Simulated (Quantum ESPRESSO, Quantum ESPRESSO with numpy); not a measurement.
# NaCoO2: band edges, effective masses and transport, part 8 of 8

Aim: where do the bands of NaCoO2 have their extrema, how heavy are electrons and holes, and what Seebeck coefficient follows?

Quantum ESPRESSO 7.5; DFT PBEsol, scalar-relativistic, plane waves, PseudoDojo stringent norm-conserving pseudopotentials.

So far. Step 6 (Bands along a path): The path shows an indirect gap of 0.88 eV (valence top between A and L, conduction bottom between A and L). The least direct gap is 0.94 eV. Step 9 (Curvature at the band edges): The refined gap is 0.769 eV, 118 meV under the value on the ground-state mesh, which misses an extremum.

### Step 10. Transport from the interpolated bands (continued)

Rigid bands, constant relaxation time; rows that the mesh does not resolve are left out; y agrees with x. Transport, by row, the first 40 of 48 rows:

| T (K) | doping (cm^-3, + holes) | mu - E_VBM (eV) | S x (uV/K) | S z (uV/K) | sigma/tau x (1/(Ω m s)) | sigma/tau z (1/(Ω m s)) | kappa_e/tau x (W/(m K s)) | kappa_e/tau z (W/(m K s)) | S² sigma/tau x (W/(m K² s)) | S² sigma/tau z (W/(m K² s)) | R_H, B along z (cm³/C) | Lorenz number (1e-8 V²/K²) | conductivity mass (m_e) | minority/majority carriers | mean S with tau ~ 1/DOS (uV/K) |
| --- | --- | --- | --- | --- | --- | --- | --- | --- | --- | --- | --- | --- | --- | --- | --- |
| 300 | -1.00e21 | 0.8564 | -104.8 | -101.5 | 2.67e19 | 1.72e19 | 1.68e14 | 1.08e14 | 2.93e11 | 1.77e11 | -0.00517 | 2.1 | 1.2 | 5.30e-15 | -59.8 |
| 300 | -3.00e20 | 0.7968 | -182.7 | -179.4 | 8.52e18 | 5.62e18 | 4.97e13 | 3.21e13 | 2.84e11 | 1.81e11 | -0.0175 | 1.94 | 1.12 | 1.80e-13 | -132.9 |
| 300 | -1.00e20 | 0.7591 | -268.3 | -265.2 | 2.90e18 | 1.92e18 | 1.63e13 | 1.05e13 | 2.08e11 | 1.35e11 | -0.0526 | 1.86 | 1.1 | 2.30e-12 | -215.7 |
| 300 | -3.00e19 | 0.7246 | -368.7 | -365.8 | 8.74e17 | 5.82e17 | 4.84e12 | 3.13e12 | 1.19e11 | 7.78e10 | -0.175 | 1.83 | 1.09 | 2.90e-11 | -314.7 |
| 300 | -1.00e19 | 0.6953 | -462.4 | -459.5 | 2.92e17 | 1.94e17 | 1.61e12 | 1.04e12 | 6.24e10 | 4.11e10 | -0.527 | 1.82 | 1.09 | 2.70e-10 | -408 |
| 300 | -3.00e18 | 0.6638 | -565.8 | -562.9 | 8.77e16 | 5.84e16 | 4.82e11 | 3.12e11 | 2.81e10 | 1.85e10 | -1.76 | 1.82 | 1.08 | 3.00e-9 | -511.2 |
| 300 | -1.00e18 | 0.6353 | -660.3 | -657.5 | 2.92e16 | 1.95e16 | 1.61e11 | 1.04e11 | 1.27e10 | 8.41e9 | -5.27 | 1.82 | 1.08 | 2.70e-8 | -605.8 |
| 300 | -1.00e17 | 0.5757 | -858.7 | -855.8 | 2.92e15 | 1.95e15 | 1.61e10 | 1.04e10 | 2.16e9 | 1.43e9 | -52.7 | 1.82 | 1.08 | 2.70e-6 | -804.1 |
| 300 | 1.00e17 | 0.2447 | 994.1 | 987.9 | 5.36e14 | 9.06e14 | 2.48e9 | 3.51e9 | 5.29e8 | 8.84e8 | 30.5 | 1.43 | 4.28 | 2.70e-6 | 967.8 |
| 300 | 1.00e18 | 0.1851 | 795.8 | 789.5 | 5.36e15 | 9.06e15 | 2.46e10 | 3.50e10 | 3.39e9 | 5.65e9 | 3.06 | 1.42 | 4.28 | 2.70e-8 | 769.6 |
| 300 | 3.00e18 | 0.1567 | 701.1 | 694.8 | 1.61e16 | 2.72e16 | 7.39e10 | 1.05e11 | 7.90e9 | 1.31e10 | 1.02 | 1.42 | 4.28 | 3.00e-9 | 674.9 |
| 300 | 1.00e19 | 0.1255 | 597.4 | 591.1 | 5.35e16 | 9.06e16 | 2.46e11 | 3.50e11 | 1.91e10 | 3.16e10 | 0.306 | 1.42 | 4.28 | 2.70e-10 | 571.2 |
| 300 | 3.00e19 | 0.097 | 502.8 | 496.4 | 1.60e17 | 2.72e17 | 7.40e11 | 1.05e12 | 4.06e10 | 6.69e10 | 0.102 | 1.42 | 4.28 | 3.00e-11 | 476.5 |
| 300 | 1.00e20 | 0.0652 | 399.2 | 392.8 | 5.34e17 | 9.03e17 | 2.48e12 | 3.51e12 | 8.51e10 | 1.39e11 | 0.0307 | 1.43 | 4.29 | 2.70e-12 | 372.8 |
| 300 | 3.00e20 | 0.0351 | 305.2 | 298.3 | 1.59e18 | 2.69e18 | 7.53e12 | 1.06e13 | 1.48e11 | 2.39e11 | 0.0103 | 1.46 | 4.32 | 2.80e-13 | 278.2 |
| 300 | 1.00e21 | -0.0021 | 204.3 | 195.7 | 5.17e18 | 8.69e18 | 2.61e13 | 3.63e13 | 2.16e11 | 3.33e11 | 0.00322 | 1.55 | 4.44 | 2.00e-14 | 174.7 |
| 600 | -1.00e21 | 0.8255 | -177.7 | -171.4 | 2.37e19 | 1.50e19 | 2.63e14 | 1.53e14 | 7.49e11 | 4.41e11 | -0.00498 | 1.81 | 1.35 | 4.10e-7 | -115.7 |
| 600 | -3.00e20 | 0.7452 | -270.4 | -264.4 | 7.50e18 | 4.81e18 | 8.01e13 | 4.76e13 | 5.49e11 | 3.36e11 | -0.017 | 1.75 | 1.28 | 6.50e-6 | -207.3 |
| 600 | -1.00e20 | 0.6828 | -361.5 | -355.7 | 2.54e18 | 1.64e18 | 2.68e13 | 1.60e13 | 3.32e11 | 2.07e11 | -0.0514 | 1.73 | 1.26 | 6.60e-5 | -298.1 |
| 600 | -3.00e19 | 0.6185 | -463.8 | -457.7 | 7.67e17 | 4.94e17 | 8.19e12 | 5.03e12 | 1.65e11 | 1.04e11 | -0.171 | 1.76 | 1.25 | 7.60e-4 | -400.3 |
| 600 | -1.00e19 | 0.5615 | -555.9 | -548 | 2.58e17 | 1.66e17 | 3.16e12 | 2.27e12 | 7.97e10 | 5.00e10 | -0.511 | 2.1 | 1.25 | 0.0068 | -493.6 |
| 600 | -3.00e18 | 0.5023 | -638.5 | -611.4 | 8.32e16 | 5.44e16 | 2.31e12 | 2.54e12 | 3.39e10 | 2.03e10 | -1.57 | 5.4 | - | 0.067 | -587.6 |
| 600 | -1.00e18 | 0.4618 | -643.1 | -547.3 | 3.96e16 | 2.71e16 | 3.43e12 | 4.30e12 | 1.64e10 | 8.12e9 | -3.16 | 17.5 | - | 0.32 | -637.8 |
| 600 | -1.00e17 | 0.4354 | -562.4 | -363.3 | 2.58e16 | 1.93e16 | 4.90e12 | 5.86e12 | 8.16e9 | 2.55e9 | -4.42 | 36.8 | - | 0.89 | -644.5 |
| 600 | 1.00e17 | 0.4292 | -525.6 | -297 | 2.37e16 | 1.82e16 | 5.30e12 | 6.17e12 | 6.53e9 | 1.61e9 | -4.64 | 42.6 | - | 0.89 | -639.6 |
| 600 | 1.00e18 | 0.4029 | -271 | 52.6 | 1.80e16 | 1.66e16 | 6.82e12 | 6.74e12 | 1.32e9 | 45900000 | -4.64 | 64.5 | - | 0.32 | -568.3 |
| 600 | 3.00e18 | 0.3625 | 281.4 | 496.1 | 1.85e16 | 2.28e16 | 6.63e12 | 4.94e12 | 1.47e9 | 5.62e9 | -1.58 | 50.6 | - | 0.067 | -205.9 |
| 600 | 1.00e19 | 0.3034 | 610.9 | 622 | 4.25e16 | 6.15e16 | 3.16e12 | 2.08e12 | 1.58e10 | 2.38e10 | 0.196 | 9.57 | 5.81 | 0.0068 | 421.6 |
| 600 | 3.00e19 | 0.2468 | 578 | 554.6 | 1.22e17 | 1.80e17 | 1.96e12 | 1.46e12 | 4.07e10 | 5.54e10 | 0.112 | 2.11 | 5.99 | 7.70e-4 | 507.7 |
| 600 | 1.00e20 | 0.1842 | 481.8 | 454.1 | 4.03e17 | 5.97e17 | 3.53e12 | 3.01e12 | 9.36e10 | 1.23e11 | 0.0355 | 1.2 | 6.02 | 6.90e-5 | 427.9 |
| 600 | 3.00e20 | 0.1264 | 388.3 | 359.8 | 1.20e18 | 1.77e18 | 9.79e12 | 8.47e12 | 1.81e11 | 2.29e11 | 0.0119 | 1.12 | 6.08 | 7.50e-6 | 335.3 |
| 600 | 1.00e21 | 0.0606 | 286.6 | 256.5 | 3.91e18 | 5.69e18 | 3.20e13 | 2.74e13 | 3.21e11 | 3.74e11 | 0.00361 | 1.13 | 6.25 | 6.30e-7 | 231.8 |
| 900 | -1.00e21 | 0.7739 | -229 | -214.9 | 2.03e19 | 1.24e19 | 3.03e14 | 1.45e14 | 1.06e12 | 5.70e11 | -0.00478 | 1.58 | 1.6 | 3.30e-4 | -159 |
| 900 | -3.00e20 | 0.6686 | -325.5 | -312 | 6.39e18 | 3.94e18 | 9.83e13 | 5.16e13 | 6.77e11 | 3.83e11 | -0.0163 | 1.65 | 1.52 | 0.0042 | -256.1 |
| 900 | -1.00e20 | 0.5824 | -409.8 | -391.3 | 2.24e18 | 1.39e18 | 4.82e13 | 3.39e13 | 3.76e11 | 2.13e11 | -0.0473 | 2.46 | - | 0.037 | -344.5 |
| 900 | -3.00e19 | 0.5074 | -455.5 | -406.5 | 8.96e17 | 5.74e17 | 5.29e13 | 5.06e13 | 1.86e11 | 9.49e10 | -0.115 | 7.35 | - | 0.25 | -415.9 |
| 900 | -1.00e19 | 0.473 | -438.4 | -349.4 | 6.05e17 | 4.05e17 | 6.81e13 | 6.72e13 | 1.16e11 | 4.95e10 | -0.162 | 14 | - | 0.61 | -437.7 |
| 900 | -3.00e18 | 0.4597 | -417.9 | -307.5 | 5.27e17 | 3.62e17 | 7.59e13 | 7.42e13 | 9.20e10 | 3.43e10 | -0.179 | 17.7 | - | 0.86 | -441.5 |
| 900 | -1.00e18 | 0.4558 | -410 | -292.9 | 5.07e17 | 3.52e17 | 7.83e13 | 7.61e13 | 8.53e10 | 3.02e10 | -0.184 | 18.9 | - | 0.95 | -441.9 |
| 900 | -1.00e17 | 0.4541 | -406.2 | -286 | 4.99e17 | 3.48e17 | 7.94e13 | 7.70e13 | 8.23e10 | 2.84e10 | -0.186 | 19.5 | - | 1 | -441.9 |

Mean of the diagonal. Table of Seebeck coefficient by p-type doping:

| p-type doping (cm^-3) | 300 K (μV/K) | 600 K (μV/K) | 900 K (μV/K) |
| --- | --- | --- | --- |
| 1.0e17 | 992 | -449 | -365 |
| 1.0e18 | 794 | -163 | -360 |
| 3.0e18 | 699 | 353 | -348 |
| 1.0e19 | 595 | 615 | -298 |
| 3.0e19 | 501 | 570 | -115 |
| 1.0e20 | 397 | 473 | 293 |
| 3.0e20 | 303 | 379 | 390 |
| 1.0e21 | 201 | 277 | 316 |

The density of states has structure finer than the step of the table below, so its rows give means over 0.1 eV, whole bins alone (the curve runs from -1.5 to 2.26 eV). Peaks (eV: height): -0.92: 11.0, -0.42: 12.2, -0.20: 15.1, 1.44: 10.2, 1.74: 5.89.

Density of states against energy, zero at the valence-band maximum; means over each step:

| energy (eV) | density of states (states/eV/cell) |
| --- | --- |
| -1.3 | 0 |
| -1.2 | 0.542 |
| -1.1 | 2.50 |
| -1.0 | 4.69 |
| -0.9 | 7.96 |
| -0.8 | 5.21 |
| -0.7 | 1.17 |
| -0.6 | 1.26 |
| -0.5 | 6.84 |
| -0.4 | 8.22 |
| -0.3 | 5.25 |
| -0.2 | 12.2 |
| -0.1 | 3.25 |
| 0.0 | 0.968 |
| 0.1 | 0 |
| 0.2 | 0 |
| 0.3 | 0 |
| 0.4 | 0 |
| 0.5 | 0 |
| 0.6 | 0 |
| 0.7 | 5.0e-5 |
| 0.8 | 0.289 |
| 0.9 | 0.827 |
| 1.0 | 1.52 |
| 1.1 | 2.37 |
| 1.2 | 4.60 |
| 1.3 | 5.01 |
| 1.4 | 7.00 |
| 1.5 | 5.36 |
| 1.6 | 3.10 |
| 1.7 | 4.36 |
| 1.8 | 3.94 |
| 1.9 | 1.40 |
| 2.0 | 0.215 |
| 2.1 | 0 |

The hot, lightly doped rows show conduction by both carriers. Its onset is set by the gap, which a semilocal level does not get right.

Settings: bands on 18×18×8 points, 1509 star functions (5 a point), sums on 96×96×48; no shift of the gap.

The thermal density-of-states mass of electrons, 3.6 mₑ, agrees with 3.4 mₑ from the curvature and the valley count.

### Step 11. What came out

| Quantity | Value |
| --- | --- |
| gap | 0.769 eV, indirect |
| valence-band maximum | k = (0, 0.18, 0.44) |
| conduction-band minimum | k = (0, 0.27, 0.33) |
| electron masses (mₑ) | 0.619, 1.28, 1.43 |
| electron valleys | 6 |
| hole masses (mₑ) | 1.75, 4.37, 12.9 |
| hole valleys | 6 |
| Seebeck coefficient at 300 K, n-type 1e19 cm⁻³ (x, y, z) | -462, -462, -460 µV/K |
| Seebeck coefficient at 300 K, p-type 1e19 cm⁻³ (x, y, z) | 597, 597, 591 µV/K |

In words: NaCoO2 has an indirect gap of 0.77 eV at this level, from k = (0, 0.18, 0.44) to k = (0, 0.27, 0.33), with conductivity masses of 0.97 mₑ (from the curvature) for electrons and 3.4 mₑ for holes. The conduction valley is anisotropic: its heaviest mass is 2.3 times its lightest. At 1e20 cm⁻³ and 300 K the power factor over τ is larger for electrons, by a factor of 1.8; equal relaxation times are assumed, which favours heavy bands. At low doping and high temperature, carriers excited across this gap cut the Seebeck coefficient and raise the Lorenz number. Between 1e17 and 1e18 cm⁻³ the Seebeck coefficient of holes falls by 198 µV/K, the (k/e) ln 10 = 198 µV/K a decade of a non-degenerate gas. At 300 K and 1e18 cm⁻³ the holes give a Lorenz number of 1.42e-8 V²/K², against 1.86e-8 for one parabolic band: bands that are flat along one direction or narrow against kT pull it down (1.49e-8 in two dimensions). Holes this heavy tend to trap themselves as small polarons, for which band transport fails. Semilocal functionals usually give gaps that are too small, and light masses that are too light along with them. The run has no spin, although the cell holds d or f elements that can carry moments. A valley off the symmetry points is so flat that its masses mean little at room temperature.

Wall times in the study that this comes from, which may hold more runs than are used here (Quantum ESPRESSO's pw.x, PBEsol, NaCoO2, 4 atoms, cutoff 104 Ry), all on 4 MPI ranks of Arm Neoverse V1, shared host:

| run | k-mesh | dense mesh | runs | wall time |
| --- | --- | --- | --- | --- |
| SCF | 9×9×4 | – | 2 | 23 to 25 s each |
| cell relaxation | 9×9×4 | – | 1 | 3.3 min |
| states at fixed density | 18×18×8 | 18×18×8 | 1 | 68 s |
| bands at fixed density | – | – | 4 | 15 to 40 s each |

Each time is that of one step. Some steps read the files of earlier runs, which need not all be listed here.

[Hosts, paths, dates, database ids (printed as entryN), source tags and the programs' standing remarks are cut or masked in the printed files.]
